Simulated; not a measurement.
# Optical spectrum of Bi2TeS2 (model structure), level by level

Aim: to see which settings the spectrum of Bi2TeS2 (model structure) depends on, and what each costs. The cell was made here by substitution or stacking, whether or not such a phase is known.

Main program and level: unnamed code; DFT, PBE, plane-wave PAW, default files, scalar-relativistic, independent-particle optical response without local fields.

**1. The starting structure**

The cell holds 5 atoms: 2 Bi, 1 Te and 2 S. Cell: a = 4.015 Å, b = 4.015 Å, c = 37.419 Å, α = 90.0°, β = 90.0°, γ = 60.0°. All Se replaced by S in a single layer of Bi2TeSe2. Vacuum lies along c. The height across the vacuum is the one that the program set for its solve, not the one typed.

**2. Relaxation**

The structure was built or cut out here, so it is relaxed before any spectrum is computed.

This step: DFT, PBE, plane-wave PAW, default files, scalar-relativistic, relaxation.

Contents of input.yaml:

```yaml
crystal:
  lattice:
    - [4.01543175, 0.0, 0.0]
    - [2.00771588, 3.4774659, 0.0]
    - [0.0, 0.0, 23.09388827]
  atoms:
    - { symbol: Bi, position: [0.33333333, 0.33333333, 0.42160734] }
    - { symbol: Bi, position: [0.66666667, 0.66666667, 0.57839266] }
    - { symbol: Te, position: [0.0, 0.0, 0.5] }
    - { symbol: S, position: [0.33333333, 0.33333333, 0.64743536] }
    - { symbol: S, position: [0.66666667, 0.66666667, 0.35256464] }
  periodic: [true, true, false]
kpoints:
  mp_grid: { grid: [8, 8, 1] }
scf:
  occupations: { method: fermi_dirac, width: 0.05 }
hamiltonian:
  xc: pbe
  pseudopotentials: { kind: paw }
output:
  forces: true
  stress: true
relax:
  f_tol: 0.02
  max_steps: 50
  cell: {}
```

Run with:

```sh
$ dft run input.yaml --threads 4 --pin off --max-ram 8192MiB --backend cpu --events-out ev --progress --plain --runs-dir out
```

Numbers of over 12 decimals in the logs are rounded to 6 here.

Output:

```text
[...]
cell:  # Å, volume = 569.2825 Å³
    - [4.191313, -3.013194424470942e-9, 0]
    - [2.095656, 3.629783, 0]
    - [0, 0, 37.419423]
  atoms:
    - { symbol: Bi, position: [0.333333, 0.333333, 0.250328] }
    - { symbol: Bi, position: [0.666667, 0.666667, 0.366836] }
    - { symbol: Te, position: [0, 0, 0.308582] }
    - { symbol: S, position: [0.333333, 0.333333, 0.402859] }
    - { symbol: S, position: [0.666667, 0.666667, 0.214304] }
[key lines of the parts left out:]
SCF converged after 8 iterations
Free energy (F): -33578.484088 eV
Fermi energy:    -5.595002 eV
P = ½ c Tr σ = 0.0257 N/m
```

Run time: 19 s. Hardware: 4 threads of Intel Xeon Platinum 8488C (Sapphire Rapids), shared host; peak memory 1.1 GiB.

With the open boundary the program solves in a cell lengthened to 37.4 Å along the normal; volumes below are of that cell.

Relaxation path:

```
step  energy less that of the first step (eV)  largest force component (eV/Å)  volume (Å³)
   1                                   0.0000                          3.5717       522.51
   2                                  -0.9832                          0.9103       531.71
   3                                  -1.3202                          0.3152       545.26
   4                                  -1.3701                          0.0691       563.79
   5                                  -1.3729                          0.0087       569.28
  6*                                  -1.3746                          0.0088       569.28
```

Relaxation steps marked * repeat the geometry before them on a plane-wave basis chosen anew for their cell, so energy and pressure can jump there.

The run keeps the 12 symmetry operations that it works with, so distortions that break them were not tested.

```
cell as run  before  after  change
      a (Å)   4.015  4.191  +4.4 %
      b (Å)   4.015  4.191  +4.4 %
```

The atoms that moved most (Å, along periodic axes as changes of fractional coordinates times the final cell, across vacuum about the mean position):

```
atom     dx     dy      dz  length
 Bi2  0.000  0.000   0.369   0.369
 Bi1  0.000  0.000  -0.369   0.369
  S4  0.000  0.000   0.123   0.123
  S5  0.000  0.000  -0.123   0.123
```

Final coordinates:

```xyz
5
Lattice="4.1913 0.0000 0.0000 2.0957 3.6298 0.0000 0.0000 0.0000 37.4194" Properties=species:S:1:pos:R:3
Bi    2.0957    1.2099    9.3671
Bi    4.1913    2.4199   13.7268
Te    0.0000    0.0000   11.5469
S     2.0957    1.2099   15.0747
S     4.1913    2.4199    8.0191
```

The relaxation ends with a largest force component of 0.0088 eV/Å.

**3. Spectrum**

With the density converged, the vertical transitions are summed over the zone.

This step: DFT, PBE, plane-wave PAW, default files, scalar-relativistic, independent-particle optical response without local fields.

Contents of input.yaml:

```yaml
crystal:
  lattice:
    - [4.1913125493, -3.0e-09, 0.0]
    - [2.0956562773, 3.6297831414, 0.0]
    - [0.0, 0.0, 22.06]
  atoms:
    - { symbol: Bi, position: [0.3333333333, 0.3333333333, 0.4011862386] }
    - { symbol: Bi, position: [0.6666666667, 0.6666666667, 0.5988137614] }
    - { symbol: Te, position: [0.0, 0.0, 0.5] }
    - { symbol: S, position: [0.3333333333, 0.3333333333, 0.6599181529] }
    - { symbol: S, position: [0.6666666667, 0.6666666667, 0.3400818471] }
kpoints:
  mp_grid: { grid: [7, 7, 1] }
scf:
  occupations: { method: fixed }
hamiltonian:
  xc: pbe
  pseudopotentials: { kind: paw }
output:
  optics:
    e_range: [0, 12]
    de: 0.05
    sigma: 0.15
    nscf_kmesh: { grid: [12, 12, 1] }
    bands: { spectra_wanted_up_to: 12 }
```

Output:

```text
[...]
Crystal: 5 atoms, lattice volume = 335.611 Å³
Basis set: ecut = 420 eV, 6487 PW (Γ)
Bands: 35, of which v1, the nominal top of the filled ones, is band 29 counted from 1 (28 counted from 0)
[...]
k-points: 8 of 49
[...]
SCF 1 converged in 10 iterations: F = -33578.476521 eV  dr2 = 5.56e-12
[...]
SCF converged after 10 iterations
Free energy (F): -33578.476521 eV
[...]
Fermi energy:    -0.232339 eV
[...]
(head of the table of spectra)
# eps_inf(xx yy zz) = 9.656705 9.656705 7.508823
# eps_inf_bands = all
# eps_inf_summed_bands(xx yy zz) = 9.601916 9.601916 7.453974
# eps_inf_completed(xx yy zz) = 9.656705 9.656705 7.508823
# k_sum = mesh_cells
# eps2_relative_error = 0.0011
# eps_inf_relative_error = 0.0037
# f_sum_n_eff(xx yy zz) = 33.141598 33.141598 33.073149 of n_electrons = 58.000000
# f_sum_n_eff_momentum_only(xx yy zz) = 28.572950 28.572950 28.618081
# n_bands = 83
# n_bands_set_by = photon_energy
# valid_up_to_ev = 17.237760
# evaluated_top_ev = 55.300000
# all_electron_strengths = true
# band_completion = completed
# lanczos_steps = 9
# wanted_up_to_ev = 12.000000
# change_inside_cells = 0.0003 (estimated)
```

Run time: 33 s. Hardware: 4 threads; peak memory 1.3 GiB; 1.9 min of CPU time.

Read-outs, printed or worked out from the files:

| Quantity | Value |
| --- | --- |
| static polarisability along x | 15.20 Å |
| onset (0.5 % absorbance, or the direct gap if higher) | 1.234 eV |
| strongest absorbance peak | 2.024 eV |
| peak absorbance | 29.14 % |
| least direct gap on the mesh | 1.234 eV |
| bands summed | 83 |
| spectra valid up to | 17.24 eV |
| program's estimate of the k-sum error in Im epsilon | 0.11 % |
| electrons in the f-sum | 33.14 |

The absorbance of the free sheet, E ∥ x or y has structure finer than the step of the table below, so its rows give means over 0.5 eV, whole bins alone (the curve runs from 0 to 12 eV). Peaks (eV: height): 2.00: 29.0, 2.75: 29.1, 7.40: 15.2.

The absorbance of the free sheet, E ∥ x or y by photon energy; means over each step:

```
photon energy (eV)  absorbance of the free sheet, E ∥ x or y (%)
               0.5                                             0
               1.0                                         0.314
               1.5                                          9.51
               2.0                                          24.7
               2.5                                          24.6
               3.0                                          25.3
               3.5                                          21.4
               4.0                                          13.9
               4.5                                          11.5
               5.0                                          11.5
               5.5                                          11.2
               6.0                                          12.1
               6.5                                          8.98
               7.0                                          11.4
               7.5                                          14.5
               8.0                                          11.0
               8.5                                          9.79
               9.0                                          8.55
               9.5                                          7.60
              10.0                                          8.09
              10.5                                          8.73
              11.0                                          9.08
              11.5                                          6.91
```

**4. Functional LDA**

The cell stays as it is, so only the potential changes with the functional.

This step: DFT, LDA, plane-wave PAW, default files, scalar-relativistic, independent-particle optical response without local fields.

input.yaml, as its differences from that of step 3:

```diff
@@ -16,3 +16,3 @@
 hamiltonian:
-  xc: pbe
+  xc: lda
   pseudopotentials: { kind: paw }
```

Output:

```text
[...]
Crystal: 5 atoms, lattice volume = 335.611 Å³
Basis set: ecut = 420 eV, 6487 PW (Γ)
Bands: 35, of which v1, the nominal top of the filled ones, is band 29 counted from 1 (28 counted from 0)
[...]
k-points: 8 of 49
[...]
SCF 1 converged in 10 iterations: F = -32738.913771 eV  dr2 = 9.43e-12
[...]
SCF converged after 10 iterations
Free energy (F): -32738.913771 eV
[...]
Fermi energy:    -0.457800 eV
[...]
(head of the table of spectra)
# eps_inf(xx yy zz) = 10.586726 10.586726 7.867499
# eps_inf_bands = all
# eps_inf_summed_bands(xx yy zz) = 10.531827 10.531827 7.812570
# eps_inf_completed(xx yy zz) = 10.586726 10.586726 7.867499
# k_sum = mesh_cells
# eps2_relative_error = 0.0004
# eps_inf_relative_error = 0.0037
# f_sum_n_eff(xx yy zz) = 33.213655 33.213655 33.154325 of n_electrons = 58.000000
# f_sum_n_eff_momentum_only(xx yy zz) = 28.630697 28.630697 28.688136
# n_bands = 83
# n_bands_set_by = photon_energy
# valid_up_to_ev = 17.238112
# evaluated_top_ev = 55.350000
# all_electron_strengths = true
# band_completion = completed
# lanczos_steps = 9
# wanted_up_to_ev = 12.000000
# change_inside_cells = 0.0003 (estimated)
```

Wall time 28 s (4 threads); peak memory 1.3 GiB; 1.7 min of CPU time.

Numbers from this step:

* static polarisability along x: 16.83 Å
* onset (0.5 % absorbance, or the direct gap if higher): 1.086 eV
* strongest absorbance peak: 2.708 eV
* peak absorbance: 28.79 %
* least direct gap on the mesh: 1.086 eV
* program's estimate of the k-sum error in Im epsilon: 0.04 %
* electrons in the f-sum: 33.21

The absorbance of the free sheet has structure finer than the step of the table below, so its rows give means over 0.25 eV, whole bins alone (the curve runs from 0 to 12 eV). Peaks (eV: height): base run 2.000: 29.0, 2.750: 29.1, 7.400: 15.2; functional LDA 1.900: 28.7, 2.700: 28.8, 5.900: 13.0, 7.350: 15.9.

The runs together. Table of absorbance of the free sheet by photon energy; means over each step:

```
photon energy (eV)  base run (%)  functional LDA (%)
              0.50             0                   0
              0.75        1.4e-4              0.0111
              1.00        0.0979               0.806
              1.25          2.43                6.40
              1.50          10.2                13.1
              1.75          16.6                22.3
              2.00          27.4                26.2
              2.25          23.4                21.7
              2.50          24.1                25.2
              2.75          28.4                27.9
              3.00          25.0                23.6
              3.25          22.4                22.0
              3.50          20.8                21.0
              3.75          21.1                19.5
              4.00          12.4                11.0
              4.25          11.1                12.0
              4.50          11.9                11.3
              4.75          10.3                9.75
              5.00          11.9                11.7
              5.25          11.7                11.1
              5.50          11.1                10.8
              5.75          11.8                12.1
              6.00          12.5                12.1
              6.25          10.5                9.94
              6.50          8.63                8.53
              6.75          9.09                8.79
              7.00          11.3                11.6
              7.25          14.1                14.9
              7.50          14.9                14.9
              7.75          13.1                12.5
              8.00          11.1                10.7
              8.25          9.32                9.33
              8.50          10.0                10.2
              8.75          9.34                9.11
              9.00          8.57                8.50
              9.25          8.09                7.87
              9.50          7.61                7.36
              9.75          7.38                7.57
             10.00          8.20                7.91
             10.25          8.52                8.47
             10.50          8.71                8.58
             10.75          9.06                8.97
             11.00          9.18                8.77
             11.25          8.45                7.80
             11.50          6.87                6.50
             11.75          5.53                5.28
```

The static polarisability goes from 15.2 to 16.8 Å, the least direct gap goes from 1.23 to 1.09 eV, the onset goes from 1.23 to 1.09 eV and the strongest peak goes from 2.02 to 2.71 eV, at about the same cost.

**5. Settings drawn wide**

A setting or two is moved away from the usual value to see whether the spectrum cares.

This step: DFT, PBE, plane-wave PAW, default files, scalar-relativistic, independent-particle optical response without local fields.

input.yaml, as its differences from that of step 4:

```diff
@@ -11,2 +11,3 @@
     - { symbol: S, position: [0.6666666667, 0.6666666667, 0.3400818471] }
+  symmetry: { detect: false }
 kpoints:
@@ -16,3 +17,3 @@
 hamiltonian:
-  xc: lda
+  xc: pbe
   pseudopotentials: { kind: paw }
```

Output:

```text
[...]
Crystal: 5 atoms, lattice volume = 335.611 Å³
Basis set: ecut = 420 eV, 6487 PW (Γ)
Bands: 35, of which v1, the nominal top of the filled ones, is band 29 counted from 1 (28 counted from 0)
[...]
k-points: 25 of 49 (time reversal used)
[...]
SCF 1 converged in 13 iterations: F = -33578.476521 eV  dr2 = 4.86e-12
[...]
SCF converged after 13 iterations
Free energy (F): -33578.476521 eV
[...]
Fermi energy:    -0.232337 eV
[...]
(head of the table of spectra)
# eps_inf(xx yy zz) = 9.656691 9.656706 7.508824
# eps_inf_bands = all
# eps_inf_summed_bands(xx yy zz) = 9.601902 9.601917 7.453976
# eps_inf_completed(xx yy zz) = 9.656691 9.656706 7.508824
# k_sum = mesh_cells
# eps2_relative_error = 0.0011
# eps_inf_relative_error = 0.0037
# f_sum_n_eff(xx yy zz) = 33.141584 33.141606 33.073195 of n_electrons = 58.000000
# f_sum_n_eff_momentum_only(xx yy zz) = 28.572862 28.572824 28.618049
# n_bands = 83
# n_bands_set_by = photon_energy
# valid_up_to_ev = 17.237744
# evaluated_top_ev = 55.250000
# all_electron_strengths = true
# band_completion = completed
# lanczos_steps = 9
# wanted_up_to_ev = 12.000000
# change_inside_cells = 0.0004 (estimated)
```

Run time: 2.3 min. Hardware: 4 threads; peak memory 2.6 GiB.

Read-outs, printed or worked out from the files:

- static polarisability along x: 15.20 Å
- onset (0.5 % absorbance, or the direct gap if higher): 1.234 eV
- strongest absorbance peak: 2.024 eV
- peak absorbance: 29.14 %
- least direct gap on the mesh: 1.234 eV
- program's estimate of the k-sum error in Im epsilon: 0.11 %
- electrons in the f-sum: 33.14

The absorbance of the free sheet has structure finer than the step of the table below, so its rows give means over 0.25 eV, whole bins alone (the curve runs from 0 to 12 eV). Peaks (eV: height): base run 2.000: 29.0, 2.750: 29.1, 7.400: 15.2; settings drawn wide 2.000: 29.0, 2.750: 29.1, 7.400: 15.2.

The runs together. The absorbance of the free sheet by photon energy; means over each step:

```
photon energy (eV)  base run (%)  settings drawn wide (%)
              0.75        1.4e-4                   1.4e-4
              1.00        0.0979                   0.0979
              1.25          2.43                     2.43
              1.50          10.2                     10.2
              1.75          16.6                     16.6
              2.00          27.4                     27.4
              2.25          23.4                     23.4
              2.50          24.1                     24.1
              2.75          28.4                     28.4
              3.00          25.0                     25.0
              3.25          22.4                     22.4
              3.50          20.8                     20.8
              3.75          21.1                     21.1
              4.00          12.4                     12.4
              4.25          11.1                     11.1
              4.50          11.9                     11.9
              4.75          10.3                     10.3
              5.00          11.9                     11.9
              5.25          11.7                     11.7
              5.50          11.1                     11.1
              5.75          11.8                     11.8
              6.00          12.5                     12.5
              6.25          10.5                     10.5
              6.50          8.63                     8.63
              6.75          9.09                     9.09
              7.00          11.3                     11.3
              7.25          14.1                     14.1
              7.50          14.9                     14.9
              7.75          13.1                     13.1
              8.00          11.1                     11.1
              8.25          9.32                     9.32
              8.50          10.0                     10.0
              8.75          9.34                     9.34
              9.00          8.57                     8.57
              9.25          8.09                     8.09
              9.50          7.61                     7.61
              9.75          7.38                     7.38
             10.00          8.20                     8.20
             10.25          8.52                     8.52
             10.50          8.71                     8.71
             10.75          9.06                     9.06
             11.00          9.18                     9.18
             11.25          8.45                     8.45
             11.50          6.87                     6.87
             11.75          5.53                     5.53
```

The static polarisability stays at 15.2 Å, the least direct gap stays at 1.23 eV, the onset stays at 1.23 eV and the strongest peak stays at 2.02 eV, at 4.2 times the base run's time.

**6. The ladder**

Times are for 4 threads of Intel Xeon Platinum 8488C (Sapphire Rapids), shared host. Results by setting:

```
no.                  run  strongest absorbance peak (eV)  static polarisability along x (Å)  onset (0.5 % absorbance, or the direct gap if higher) (eV)     time  memory (GiB)
  1             spectrum                           2.024                              15.20                                                       1.234     33 s           1.3
  2       functional LDA                           2.708                              16.83                                                       1.086     28 s           1.3
  3  settings drawn wide                           2.024                              15.20                                                       1.234  2.3 min           2.6
```

**7. Results**

- static polarisability along x: 15.2 Å
- onset (0.5 % absorbance, or the direct gap if higher): 1.23 eV
- strongest absorbance peak: 2.02 eV
- peak absorbance: 29.1 %

**Reading.** The static polarisability moves most in “functional LDA” (+11 %). It changes by under 1 % in “settings drawn wide”. Lines 0.15 eV wide carry a tail of absorption under the direct gap, past the threshold already at 1.14 eV. Excitons and phonon-assisted transitions are missing, and so are local fields; PBE gaps are as a rule too small, which pulls the onset down and the polarisability up, while the missing spin-orbit coupling works the other way with such heavy atoms. In the base run ε includes the program's bounded estimate of what the bands above those summed add. Spin-orbit coupling is left out although heavy atoms are present. In the base run the cell is 22.1 Å high, and the in-plane polarisability is (ε − 1) times that height over 4π; a run in another cell uses its own height.

[Logs are printed without paths, hosts, clocks, repeated set-up lines and the standing remarks that a program may print on its own settings, such as how far it seeks lower states.]

[Hosts, paths, dates, database ids (printed as entryN), source tags and the programs' standing remarks are cut or masked in the printed files.]
